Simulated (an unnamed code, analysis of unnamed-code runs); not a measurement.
# W_Na in Na2WO4 (Fd-3m), charge +3, part 2 of 2

Wanted: the geometry of W_Na at charge +3 in Na2WO4 (Fd-3m), and the states that it brings. We take a cell of 56 host atoms with 1 Na taken out and 1 W put in.

unnamed code; plane-wave PAW DFT, PBEsol; relaxation and single points of a defect supercell at fixed charge in a uniform background.

So far: The structure; Relaxation, PBEsol.

### Step 3. Single point

Level of this step: plane-wave PAW DFT, PBEsol; single point of a charged defect supercell on the structure relaxed with PBEsol; PAW set soft_1 (unnamed code).

This run also reports how far each state near the gap is spread.

qp3.point/input.yaml

```yaml
crystal:
  checkpoint: "../qp3.relax_smeared.run"
  host: checkpoint
total_charge: 3
basis:
  ecutwfc: 420
  xc_grid: 2
hamiltonian:
  xc: pbesol
  pseudopotentials: { kind: paw, paw: { folder: soft_1 }, xc_functional: pbe }
kpoints:
  mp_grid: { grid: [1, 1, 1] }
scf:
  occupations: { method: fermi_dirac, width: 0.01 }
  max_iter: 60
output:
  forces: true
  eigenvalues: true
  charged_corrections:
    epsilon: 2.86
    static_epsilon: 6.1
    defect_position: [0.875, 0.375, 0.625]
  eigenstates: { localisation: true }
  populations: true
  band_densities: [{ bands: [v1, v1] }, { bands: [c1, c1] }]
  write_density: true
  write_potential: true
  volumetric_format: npy
checkpoint:
  read: "../qp3.relax_smeared.run"
  write: "../qp3.point.run"
  compress: false
  write_wavefunctions: false
  write_every: 100000
```

Started as:

```
> dft run input.yaml --threads 4 --pin off --max-ram 11304MiB --backend cpu --events-out ev --progress --plain --runs-dir out
```

Numbers of over 12 decimals in the logs are rounded to 6 here.

The log of the run:

```text
[...]
crystal.checkpoint: the structure is that of <dir>, a `relax` run, at its step 7: its result, under pbesol at a charge of 3 e; 56 atoms read, 0 with a starting moment; crystal.structure_sha256 for this input is
[...]
Crystal: 56 atoms, lattice volume = 755.765 Å³
Basis set: ecut = 420 eV, 14771 PW (Γ), exchange–correlation on 128×128×128 points (8 copies of the dense FFT grid, shifted against one another)
Bands: 281, of which v1, the nominal top of the filled ones, is band 225 counted from 1 (224 counted from 0)
Symmetry: 1 space group operations
[...]
k-points: 1
[...]
Stability of the state it starts from, as read at its close in the unpolarized treatment: not read negative (Ritz values of 1 − χ₀K, real part plus size of imaginary part, from 1.3 to 1.6, by its mixing steps under no symmetry)
[...]
SCF iter   1: F=—  HF=-132461.309545 eV  |F-HF|=—  |Δ(HF+E_count)|=         —  Δρ=1.92e-6  dr2=8.29e-8  ethr=5.83e-11  ⟨swp⟩=3.0  Hψ=445  notcnv=0
[...]
SCF iter   4: F=-132461.309545 eV  HF=-132461.309545 eV  |F-HF|=7.12e-8  |Δ(HF+E_count)|=   2.44e-9  Δρ=2.68e-6  dr2=8.26e-8  ethr=1.84e-11  ⟨swp⟩=5.0  Hψ=1290  notcnv=0
SCF 1 converged in 4 iterations: F = -132461.309545 eV  dr2 = 8.26e-8
[...]
SCF converged after 4 iterations
Free energy (F): -132461.309545 eV
[...]
Internal energy: -132461.280449 eV  (E = F + TS)
E sigma→0 (E₀):  -132461.294997 eV
Entropy (-TS):   -0.029096 eV (-0.520 meV/atom)
Fermi energy:    7.768791 eV
[...]
--- Forces (eV/Å), atoms counted from 1 ---
  atom   1  Na     0.00024437     0.00024718     0.00021458
  atom   2  Na     0.00050987    -0.00015678     0.00016827
  [... 4 atoms left out ...]
  atom   7  Na    -0.00041726    -0.00005807    -0.00028113
  [... 3 atoms left out ...]
  atom  11  W     -0.00059133    -0.00007899     0.00042301
  [... 3 atoms left out ...]
  atom  15  Na     0.00090835     0.00059488     0.00042071
  [... 12 atoms left out ...]
  atom  28  O     -0.00048582     0.00057024     0.00027586
  atom  29  O      0.00017235    -0.00035366     0.00041331
  [... 9 atoms left out ...]
  atom  39  O     -0.00024112     0.00008674    -0.00059877
  [... 3 atoms left out ...]
  atom  43  O      0.00031616    -0.00028940     0.00004906
  [... 3 atoms left out ...]
  atom  47  O     -0.00011751     0.00060049    -0.00077329
  [... 7 atoms left out ...]
  atom  55  O      0.00018379     0.00013054    -0.00000363
  [... 1 atom left out ...]
  max |Σ_I F_I| component: 4.58e-5 eV/Å
--- Charged-cell corrections in eV (Makov–Payne, q = +3.000 e, ε = 2.860 of the electrons, 6.100 with the ions) ---
[...]
E_corr1          = +7.057337  (monopole, q²α_M/2εL)
  F Makov-Payne    = n/a  (the rows are of the electrons' constant alone; dft place-levels tells what screens the charge)
[...]
--- Band table (eV) ---
[...]
--- Löwdin populations: 56 sites ---
  site symbol       q [e]
     0     Na      8.2552
     1     Na      8.2610
  [... 4 atoms left out ...]
     6     Na      8.2552
  [... 3 atoms left out ...]
    10      W     12.5178
  [... 3 atoms left out ...]
    14     Na      8.2552
  [... 12 atoms left out ...]
    27      O      6.6840
    28      O      6.6840
  [... 9 atoms left out ...]
    38      O      6.6839
  [... 3 atoms left out ...]
    42      O      6.6839
  [... 3 atoms left out ...]
    46      O      6.6840
  [... 7 atoms left out ...]
    54      O      6.6840
  [... 1 atom left out ...]
  spilling = 0.004523 (of n_electrons = 450.000000)
--- Band densities, each state counted as filled ---
  window                                       electrons  max residual (eV)  cut levels
  bands: [v1, v1]                               2.000000             2.0e-9           0
  bands: [c1, c1]                               2.000000             1.7e-8           1
```

Elapsed: 5.9 s, on 4 threads of Arm Neoverse V1, shared host; peak memory 0.93 GiB.

The column dr2 measures how far the density is from self-consistency, as an energy; F and HF (Harris–Foulkes) agree once it is small.

States next to the filling edge at the first k-point, on the run's own zero (eigenstates.tsv). The participation number counts the atoms that a state is spread over, of 56; bands count from 0.

| spin | band | energy (eV) | occupation | participation | largest share on | share |
| --- | --- | --- | --- | --- | --- | --- |
| both | 219 | 4.718 | 2.00 | 9.8 | O30 | 0.16 |
| both | 220 | 4.718 | 2.00 | 9.8 | O26 | 0.16 |
| both | 221 | 4.767 | 2.00 | 9.4 | O51 | 0.16 |
| both | 222 | 4.767 | 2.00 | 9.4 | O34 | 0.16 |
| both | 223 | 4.838 | 2.00 | 7.3 | O41 | 0.15 |
| both | 224 | 7.760 | 1.40 | 3.3 | W11 | 0.54 |
| both | 225 | 7.786 | 0.30 | 3.8 | W11 | 0.50 |
| both | 226 | 7.786 | 0.30 | 3.8 | W11 | 0.50 |
| both | 227 | 9.240 | 0.00 | 13.1 | W17 | 0.14 |
| both | 228 | 9.240 | 0.00 | 13.1 | W19 | 0.15 |
| both | 229 | 9.333 | 0.00 | 31.6 | W19 | 0.06 |

Löwdin populations of the atoms near the centre, and their excess over far atoms of the same element, which can also hold differences between inequivalent host sites (the log counts sites from 0):

| atom | distance from the centre (Å) | electrons | excess |
| --- | --- | --- | --- |
| W11 | 0.01 | 12.518 | 0.296 |
| O43 | 2.02 | 6.684 | 0.001 |
| O29 | 2.02 | 6.684 | 0.001 |
| O39 | 2.02 | 6.684 | 0.001 |
| O55 | 2.03 | 6.684 | 0.001 |
| O47 | 2.03 | 6.684 | 0.001 |
| O28 | 2.03 | 6.684 | 0.001 |
| Na1 | 3.33 | 8.255 | -0.003 |

Electrostatic potential energy in the ac plane at fractional y = 0.375, through the centre, with atoms of Na and W and O within 0.45 Å of it. With pseudopotentials it is smooth inside the atoms' cores, unlike the true potential.

Values in eV, 13 rows by 16 columns, each cell a mean:
```
  0   6  10  11  10   5   7   9   5 -14 -14   5  10   8   3   0
  7   8   8   9  -2 -32 -21   9   1 -39 -39  -1   9 -14 -31  -6
 10   9   6   1  -2 -17  -7  10   8  -2  -2   7   8  -8 -22   0
  6  -2   0  -1   0   6  10  11  10   9   6   8   2 -14 -19  -3
 -9 -36 -22   5   6   8   9   9   8  -5 -30 -15 -13 -39 -40 -25
  3  -8   0  10  10  10   8   4   1  -4 -22  -8  -6 -31 -34 -14
  9   8   7   9  11   9   0   0  -2   3   8  10   7  -6  -7   6
  7 -17 -31  -4   9  -8 -35 -16   6   7   8   9   3 -31 -30   5
  7 -23 -38  -8   8   3 -13   1  10  10   8   4   2  -9  -6   9
 10   6   4   7   8   8   8  10  11  10   5   0  -2   3   9  11
 10  -2   2   9   6 -16 -23   2  10  -7 -31 -12   4   6   9  11
 -2 -34 -24   8   4 -32 -40  -4   9  -3 -23  -4  10   9   9   8
 -1  -9  -1  11   9   3   0   7   9   9   8  10  11  10   6   1
```
Columns run along a (9.1 Å; values clipped at the 3rd and 97th percentile), rows up along c (9.1 Å). Atoms in or near the plane, at fractional coordinates: Na at (0.13, 0.37), Na at (0.62, 0.88), Na at (0.37, 0.13), W at (0.87, 0.63), O at (0.10, 0.64), O at (0.65, 0.15), O at (0.35, 0.85), O at (0.86, 0.40), O at (0.10, 0.10), O at (0.65, 0.61), O at (0.40, 0.40), O at (0.89, 0.85).

Valence density in the ac plane at fractional y = 0.375, through the centre, with atoms of Na and W and O within 0.45 Å of it. It is the smooth field of the valence electrons, not physical close to the nuclei.

Ten steps, logarithmic in the rise over the least value, from '_' (0 e/Å³) to '@' (19 e/Å³), each cell a mean:
```
::......________......________::::..________......::
....________..::--==--::____--##%%++..____::--==--::
..__________..==**##**--....++@@@@##::__..--****++--
..________..::==####**--..__--##%%**..__::==####**--
..________..::--++**++::..__..::--::____..--++**++::
............::::----::..________________..::--==--..
..------::::::......__________..::::......--====--::
--++****==::..______________..--==++==::--++****++--
--**####++::..______________::==**##**--==**####**==
--++****==..______________..::==####**----**####**--
..::----::______________....::--==++==::::==++++==::
____....__________..::::::::::::::::......::----::..
______....______..--====--::....______..::==++==--..
__..--**++::__..--**##**==::..________..--**##**==::
__::##@@%%++....--**####==::__________..--**####==::
__::##@@%%==..__::==**++--..__________..::==++++--..
____--++++::____..::::::..________......::::::::..__
______....____________________..::::::::::....______
__........________::::..____..--==++==::....________
..::====::..____--####==____::++####++--..__________
::++****==::__..**@@@@**..__::++####++--..__________
--++####++::__..++%%%%++..__..--++++==::__________..
::==****==..____..====::______..::::..____________..
::------::______________________________________....
```
Columns run along a (9.1 Å), rows up along c (9.1 Å). Atoms in or near the plane, at fractional coordinates: Na at (0.13, 0.37), Na at (0.62, 0.88), Na at (0.37, 0.13), W at (0.87, 0.63), O at (0.10, 0.64), O at (0.65, 0.15), O at (0.35, 0.85), O at (0.86, 0.40), O at (0.10, 0.10), O at (0.65, 0.61), O at (0.40, 0.40), O at (0.89, 0.85).

### Step 4. What came out

| Property | Result |
| --- | --- |
| charge | +3 |
| total moment | none, the run has no spin polarisation |
| energy over the lowest state of this charge, uncorrected | 0.45 eV |
| energy gained in the first finished relaxation of this state as set up | 6.95 eV, from the randomly displaced start |
| largest displacement from the ideal sites | 0.37 Å |
| neighbours of W11 | O 2.02, O 2.02, O 2.02, O 2.02, O 2.02, O 2.02 Å |
| move of W11 off its site | 0.00 Å |
| states at the filling edge | filled in part |

What this shows: At charge +3 the cell relaxes by 6.95 eV from its start (a figure that depends in part on that start) in its first finished relaxation; after the last one (PBEsol) atoms stand up to 0.37 Å from the ideal sites. Another run of this charge, with another spin or start, lies 0.45 eV lower under PBEsol at the zone centre alone, so this is not the ground state. The energy fell by 6.950 eV from the randomly displaced start; against the sites as typed, O28 ends farthest off, by 0.37 Å, once the mean shift is taken out. Under PBEsol at the zone centre alone, some levels at the filling edge are filled in part, under a smearing of 0.01 eV. What this leaves open: sampling at the zone centre alone can move energies of charged and open-shell states by tenths of an eV or more in cells of this size; PBEsol makes the gap too small and tends to spread out bound carriers; spin–orbit coupling, which can matter with heavy atoms, is left out.

[Logs are printed without paths, hosts, clocks, repeated set-up lines and the standing remarks that a program may print on its own settings, such as how far it seeks lower states.]

[Hosts, paths, dates, database ids (printed as entryN), source tags and the programs' standing remarks are cut or masked in the printed files.]

[A defect's name tells the site on which it was built; relaxed atoms can leave that site.]

[For some hosts the program warned that the k-mesh of the response run may be too coarse for force constants and the static dielectric constant; such warnings are not shown here.]
